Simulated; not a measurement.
# Electronic dielectric constant of cubic KZnF₃ under uniform compression: three density rules and the change of polarisability

KZnF₃ is a transparent cubic perovskite that serves as a host for optically active ions. Its refractive index under pressure is often estimated from the density alone, on the assumption that each formula unit keeps its polarisability. This note asks what three common rules predict on that assumption, and how far the polarisability must change to reproduce a calculation of the electronic structure.

## From polarisability to density rules

Let each formula unit, of volume $V$, carry an electronic polarisability $\alpha$. In Gaussian units the polarisation is

$$P=\frac{\alpha}{V}E_{\text{loc}},\qquad E_{\text{loc}}=E+bP .$$

Solving for $P$ and using $\varepsilon=1+4\pi P/E$ gives

$$\varepsilon-1=\frac{4\pi\alpha/V}{1-b\,\alpha/V}.$$

The first approximation is to describe the electrons by one linear dipole per formula unit. The second is the choice of $b$. Lorentz's value, $b=4\pi/3$, is the field of the charges on a spherical cavity, with the nearby dipoles inside it cancelling by symmetry. It leads to

$$\frac{\varepsilon-1}{\varepsilon+2}=\frac{4\pi\alpha}{3V}.$$

Without a local field, $b=0$ and $\varepsilon-1=4\pi\alpha/V$.

The third approximation is to hold $\alpha$ fixed. Then $V(\varepsilon-1)/(\varepsilon+2)$ is constant (Lorentz-Lorenz), or $V(\varepsilon-1)$ is constant (Drude form). The empirical Gladstone-Dale rule keeps $V(n-1)$ constant, with $n=\sqrt{\varepsilon}$. For small $\varepsilon-1$ all three reduce to $\varepsilon-1\propto 1/V$, and all predict that $\varepsilon$ rises under compression.

If instead $\alpha\propto V^{\Lambda}$, two volumes determine the exponent:

$$\Lambda=\frac{\ln(\alpha_2/\alpha_1)}{\ln(V_2/V_1)}.$$

$\Lambda=0$ is the fixed dipole. For $\Lambda=1$ the ratio $\alpha/V$, and with it $\varepsilon$, does not change.

## The two cells

| quantity | symbol | value | unit | origin |
| --- | --- | --- | --- | --- |
| volume per formula unit, reference cell | $V_1$ | 66.43 | Å³ | from the cell |
| electronic dielectric constant there, mean of the principal values (independent particles, no local fields) | $\varepsilon_1$ | 2.467 | – | computed [1] |
| volume per formula unit, scaled cell | $V_2$ | 62.44 | Å³ | from the cell |
| computed constant at the second volume, used only to infer the change of polarisability | $\varepsilon_2$ | 2.490 | – | computed [1] |
| least direct gap at the first volume | $E_{g,1}$ | 5.69 | eV | computed [1] |
| least direct gap at the second volume | $E_{g,2}$ | 6.23 | eV | computed [1] |

[1] Computed: unnamed code, DFT, PBE, plane-wave PAW, default files, scalar-relativistic, independent-particle optical response without local fields.

The dielectric constants and gaps are computed with the PBE functional, in the independent-particle approximation and without local fields. Starting structures of one or more of the runs came from the Crystallography Open Database. In this cubic structure symmetry fixes every fractional coordinate, so uniform scaling leaves no internal relaxation to account for.

## Predictions with a fixed polarisability

The ratio of densities is

$$\frac{\rho_2}{\rho_1}=\frac{V_1}{V_2}=\frac{66.43}{62.44}=1.064 .$$

For Lorentz-Lorenz, the factor at the first volume is

$$x_1=\frac{\varepsilon_1-1}{\varepsilon_1+2}=\frac{2.467-1}{2.467+2}=0.3284 .$$

It scales with the density:

$$x_2=0.3284\times1.064=0.3494,$$

$$\varepsilon_{LL}=\frac{1+2x_2}{1-x_2}=\frac{1+2\times0.3494}{1-0.3494}=2.611 .$$

The Drude form gives

$$\varepsilon_D=1+(2.467-1)\times1.064=2.561 .$$

For Gladstone-Dale, $\sqrt{2.467}-1=0.5707$, which scales to $0.5707\times1.064=0.6072$. Hence

$$\varepsilon_{GD}=(1+0.6072)^2=2.583 .$$

## The polarisability implied by the calculation

Inverting the Lorentz-Lorenz relation at each volume gives

$$\alpha_1=\frac{3V_1x_1}{4\pi}=\frac{3\times66.43\ \text{Å}^3\times0.3284}{4\pi}=5.208\ \text{Å}^3,$$

$$\alpha_2=\frac{3V_2}{4\pi}\,\frac{\varepsilon_2-1}{\varepsilon_2+2}=\frac{3\times62.44\ \text{Å}^3}{4\pi}\times\frac{2.490-1}{2.490+2}=4.947\ \text{Å}^3 .$$

The polarisability falls by about 5 %, and the exponent follows:

$$\Lambda=\frac{\ln(4.947/5.208)}{\ln(62.44/66.43)}=\frac{-0.05141}{-0.06194}=0.83 .$$

| quantity | estimate | reference | unit | estimate less reference |
| --- | --- | --- | --- | --- |
| Lorentz-Lorenz, against the calculation at the second volume | 2.611 | 2.490 (a) | – | +0.12 (+4.9 %) |
| Drude form, against the calculation at the second volume | 2.561 | 2.490 (a) | – | +0.071 (+2.9 %) |
| Gladstone-Dale, against the calculation at the second volume | 2.583 | 2.490 (a) | – | +0.093 (+3.7 %) |

(a) Full calculation, as in [1].

## Reading the comparison

Misses of 3 to 5 % in $\varepsilon$ look modest, but the quantity under test is the change. The calculation gives a rise of 0.023. The Drude form predicts 0.094, Gladstone-Dale 0.116 and Lorentz-Lorenz 0.144, which are about four, five and six times too large.

The choice of local field is not the main cause. The reference leaves local fields out, so the Drude form is its natural partner, and even that form overshoots fourfold. Within this calculation, the failure of a fixed $\alpha$ is therefore shown. Its physical origin is argued: compression confines the fluoride ions, whose electrons become harder to displace, and this offsets most of the gain in density.

Penn's picture expresses the same offset through an average excitation energy $E_P$. One oscillator at that energy gives $\varepsilon-1=(\hbar\omega_p/E_P)^2$, and $\omega_p^2\propto1/V$, so $\varepsilon-1\propto1/(VE_P^2)$. The density rises by about 6 % and $\varepsilon-1$ by less than 2 %, so $E_P$ must rise by 2 to 3 %. The least direct gap rises by 0.54 eV, or about 9 %. Had all transition energies risen by the same percentage, $\varepsilon-1$ would have fallen by roughly a tenth. The relative change of the least direct gap is thus a poor measure of that of the average gap here.

## How firm is the exponent?

$\Lambda$ is fitted to the second computed point, so it restates that point and does not test the model. It also depends on the assumed local field: the same two constants read with the Drude form give about three quarters. Lorentz's value of $b$ is itself doubtful in a perovskite, because the fluorine sites lack cubic symmetry. The polarisabilities above are effective quantities.

The exponent rests on a small difference. From the Lorentz-Lorenz relation with $\alpha\propto V^\Lambda$,

$$\frac{d\varepsilon}{d\ln\rho}=(1-\Lambda)\frac{(\varepsilon-1)(\varepsilon+2)}{3},$$

so an error of 0.01 in $\varepsilon_2-\varepsilon_1$ shifts $\Lambda$ by about 0.07. The missing self-energy and electron-hole attraction act on $\varepsilon$ with opposite signs, and only the part of their net error common to both volumes drops out of the difference. To restore $\Lambda=0$, the computed difference would have to be too small by about 0.12, some five times its own size. A polarisability that shrinks markedly under compression is therefore a much safer conclusion than the value 0.83.

## Range of validity

The fixed-dipole rules suit gases and weakly overlapping molecules, whose polarisability hardly depends on their spacing. For KZnF₃ the form with $\Lambda$ serves for compressions of a few per cent in the undoped, bulk cubic phase, at light frequencies well above the lattice vibrations and well below the absorption edge.

- **Lower frequency:** the ions move with the field and add their own, strongly volume-dependent response.
- **Near the edge:** dispersion and excitons take over.
- **Temperature:** expansion enters through $V$, but vibrations also change $\alpha$ at fixed volume.
- **Doping:** free carriers add a plasma term, and impurity ions add absorption lines.
- **Small size:** in particles a few cells across, surface ions have a different polarisability and local field.
- **Strong compression or coupling:** $\Lambda$ need not stay constant, and once neighbouring ions overlap strongly, separate dipoles must give way to a band calculation at each volume.

Wall times in the study that this comes from, which may hold more runs than are used here (SCF and optical response, PBE, KZnF3, 5 atoms, k-mesh 6×6×6, cutoff 420 eV, dense mesh 6×6×6): 2 runs, 11 s each, on 4 threads of Arm Neoverse V1, shared host.
